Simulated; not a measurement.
## RbCuF3: exchange against strain, a fit and a prediction

One exchange coupling of RbCuF3 was computed for several values of isotropic strain. Fit a simple law to all rows but one, and predict the row left out.

Calculated with an electronic-structure code; LDA with U = 6 eV on Cu d; plane-wave spin-polarised DFT, collinear, default PAW files, exchange couplings from one run's states.

In doubt: couplings from runs with rigid moments are approximate, which bears on exchange couplings and what follows from them.

### 1. The starting structure

Symmetry: Pm-3m, No. 221, cubic system. Conventional cell: a = 4.070 Å, b = 4.070 Å, c = 4.070 Å, α = 90.00°, β = 90.00°, γ = 90.00°. Nearest to Rb lie 12 F at 2.88 Å. Nearest to Cu lie 6 F at 2.03 Å. F has 2 Cu at 2.03 Å and 4 Rb at 2.88 Å nearest. Nearest to F lie 2 Cu at 2.03 Å and 4 Rb at 2.88 Å. Farther neighbours and most contacts between anions are not listed.

Coordinates:

```cif
data_structure
_symmetry_space_group_name_H-M 'Pm-3m'
_symmetry_Int_Tables_number 221
_cell_length_a 4.0700
_cell_length_b 4.0700
_cell_length_c 4.0700
_cell_angle_alpha 90.000
_cell_angle_beta 90.000
_cell_angle_gamma 90.000
_cell_volume 67.42
loop_
_atom_site_label
_atom_site_type_symbol
_atom_site_symmetry_multiplicity
_atom_site_Wyckoff_symbol
_atom_site_fract_x
_atom_site_fract_y
_atom_site_fract_z
_atom_site_occupancy
Rb1 Rb 1 b 0.50000 0.50000 0.50000 1
Cu1 Cu 1 a 0.00000 0.00000 0.00000 1
F1 F 3 d 0.50000 0.00000 0.00000 1
```

### 2. The reference run

input.yaml

```yaml
crystal:
  lattice:
    - [4.06999474, 0.0, 0.0]
    - [0.0, 8.13998948, 0.0]
    - [0.0, 4.06999474, 4.06999474]
  atoms:
    - { symbol: Rb, position: [0.5, 0.0, 0.5] }
    - { symbol: Rb, position: [0.5, 0.5, 0.5] }
    - { symbol: Cu, position: [0.0, 0.0, 0.0], spin: 0.8 }
    - { symbol: Cu, position: [0.0, 0.5, 0.0], spin: -0.8 }
    - { symbol: F, position: [0.5, 0.0, 0.0] }
    - { symbol: F, position: [0.5, 0.5, 0.0] }
    - { symbol: F, position: [0.0, 0.75, 0.5] }
    - { symbol: F, position: [0.0, 0.25, 0.5] }
    - { symbol: F, position: [0.0, 0.25, 0.0] }
    - { symbol: F, position: [0.0, 0.75, 0.0] }
magnetization:
  spin_polarized: true
kpoints:
  mp_grid: { grid: [8, 4, 8] }
  band_path:
    path:
      - [0.0, 0.0, 0.0]
      - [0.0, -0.5, 0.0]
      - [0.0, -1.0, -0.5]
      - [0.0, 0.0, 0.0]
      - [-0.5, 0.0, 0.0]
      - [-0.5, -0.5, 0.0]
      - [-0.5, -1.0, -0.5]
    npoints: 11
hamiltonian:
  xc: lda
  hubbard:
    sites: [{ species: Cu, l: d, u_eff: 6.0, starting_ns: occupation_matrices }]
    projectors: ortho-atomic
scf:
  occupations: { method: fermi_dirac, width: 0.05 }
  lower_state_search: "off"
output:
  write_bands: true
  eigenstates:
    nscf_kmesh: { grid: [8, 4, 8] }
    top_band: c98
    exchange_couplings: { magnetic: [{ species: Cu }] }
checkpoint:
  read: ground.run
```

Command:

```sh
> dft run input.yaml --threads 4 --pin off --max-ram 8192MiB --backend cpu --events-out ev --progress --plain --runs-dir out
```

Numbers of over 12 decimals in the logs are rounded to 6 here.

What it wrote:

```text
Warning: crystal.symmetry: narrowed to the stabiliser of the occupation matrices — unitary ops 16 → 8, anti-unitary 16 → 8; lowered by the specified shells (site 2, l: d), (site 3, l: d); largest admitted image defect 4.4e-16, smallest excluded 5.4e-1 — at a splitting's scale: the group the occupation matrices' own texture admits
[...]
k-point 0 ↑: bands = [... 45 lower, 3.5540, 3.5555, 3.5793, 3.6013, 6.5267, 9.4669, 13.3417, 13.4557, ... 7 higher]
  k-point 1 ↑: bands = [... 45 lower, 3.5318, 3.5489, 3.5874, 3.6523, 6.4468, 9.7741, 13.1630, 13.6102, ... 7 higher]
  k-point 2 ↑: bands = [... 45 lower, 3.4731, 3.5729, 3.6029, 3.6559, 6.2539, 10.5841, 12.7876, 13.9999, ... 7 higher]
  k-point 64 ↓: bands = [... 45 lower, 3.6871, 3.7698, 4.5520, 4.7747, 6.5908, 12.7948, 13.4075, 14.2054, ... 7 higher]
Occupation matrices written to <dir>
[key lines of the parts left out:]
SCF converged after 15 iterations
Magnetization: -0.0000 μB (49.0000 up, 49.0000 down)
Free energy (F): -24217.175786 eV
Fermi energy:    5.721561 eV
```

Run time: 3.3 min. Hardware: 4 threads of Arm Neoverse V1, shared host; peak memory 2.6 GiB; 13 min of CPU time.

No rotation is typed; constrained moments failed or did not fit here, and the run fell back to rigid ones.

The state is antiferromagnetic, the couplings are taken by the formula for rigid moments, and E = −Σ J_ij e_i·e_j over ordered pairs of unit vectors. The series follows the Cu–Cu pairs at 4.07 Å that are the strongest in this run (other pairs at that distance have -0.426 to -0.423 meV and are not followed). The other runs scale the cell and the atoms with it by 1 + ε, without relaxing, and converge the same order anew.

### 3. The series

| strain ε (%) | J (meV) | mean-field temperature (K) | largest moment (μB) | cheapest rotation on the mesh | gap |
| --- | --- | --- | --- | --- | --- |
| -4 | -16.14 | 273 | 0.75 | not negative | open |
| -2 | ? | ? | ? | ? | ? |
| 0 | -13.1 | 218 | 0.77 | not negative | open |
| +2 | -11.92 | 198 | 0.78 | not negative | open |
| +4 | -10.96 | 181 | 0.78 | not negative | open |

The cheapest rotation is the lowest energy of a small turn of the moments; a negative one marks a state that is not the lowest by its couplings. Wanted: J at strain ε = -2 %.

### 4. The fit

J is a net of several terms, and no law is assured; as a first guess try a power of the distance, |J| ∝ d^(−n), a straight line of ln|J| against ln(1 + ε): ln|J| = a + b ln(1 + ε), with n = −b.

| x = ln(1 + ε) | y = ln\|J\| | x − x̄ | y − ȳ | fit |
| --- | --- | --- | --- | --- |
| -0.04082 | 2.781 | -0.0454 | 0.225 | 2.777 |
| 0 | 2.573 | -0.00455 | 0.0160 | 2.579 |
| 0.01980 | 2.478 | 0.0153 | -0.0784 | 2.482 |
| 0.03922 | 2.394 | 0.0347 | -0.162 | 2.388 |

With x̄ = 0.004550 and ȳ = 2.557, least squares gives b = Σ(x − x̄)(y − ȳ)/Σ(x − x̄)² = -4.864 and a = ȳ − b x̄ = 2.579. At x = -0.02020 the line gives y = 2.677, so J = -14.5 meV.

### 5. Outcome

```json
{"J predicted by the fit": "-14.5 meV", "J of the withheld run": "-14.5 meV", "mean-field temperature of the withheld run": "243 K", "largest moment of the withheld run": "0.765 μB", "its cheapest rotation and gap": "not negative, open"}
```

The fit predicts -14.5 meV, and the withheld run gave -14.5 meV: a miss of under 1 %. The line holds the rows used within 1 % of J. The mean exponent is n = 4.9; between neighbouring rows it runs from 4.3 to 5.1.

What this leaves open: Computed site moments are counted inside spheres whose size follows the cell. Couplings at rigid moments can miss size and sign. Atoms were strained with the cell and not relaxed. Temperatures are mean-field values for classical spins, which lie above the model's own transition. Against total energies, these couplings put the other orders at 0.79 meV («antiferro q=(1/2,1/2,1/2) +−», self-consistent 0.98), 3.5 meV («antiferro q=(0,0,1/2) +−», self-consistent 2.6) and 56 meV («ferro +», self-consistent 57) a magnetic atom above «antiferro q=(0,1/2,1/2) +−» (free energies at a smearing of 0.05 eV; pairs out to 10.0 Å, the last 1 Å of which moves the sums by up to 0.22 meV; q in fractions of the reciprocal vectors of the smallest cell). The cell is a computed entry of a database, at its computed volume; whether it is the phase that this substance takes at low temperature was not checked, so the results belong to this structure alone. The program's own search for lower states was off in the run that this rests on.

[Logs and program files are shortened in this print: banners, set-up blocks, solver, clock and traceback lines can be left out without a mark of their own.]

[Logs are printed without paths, hosts, clocks, repeated set-up lines and the standing remarks that a program may print on its own settings, such as how far it seeks lower states.]

[Hosts, paths, dates, database ids (printed as entryN), source tags and the programs' standing remarks are cut or masked in the printed files.]

[Where a cell is said to come from a database of computed structures, the database is the Materials Project.]
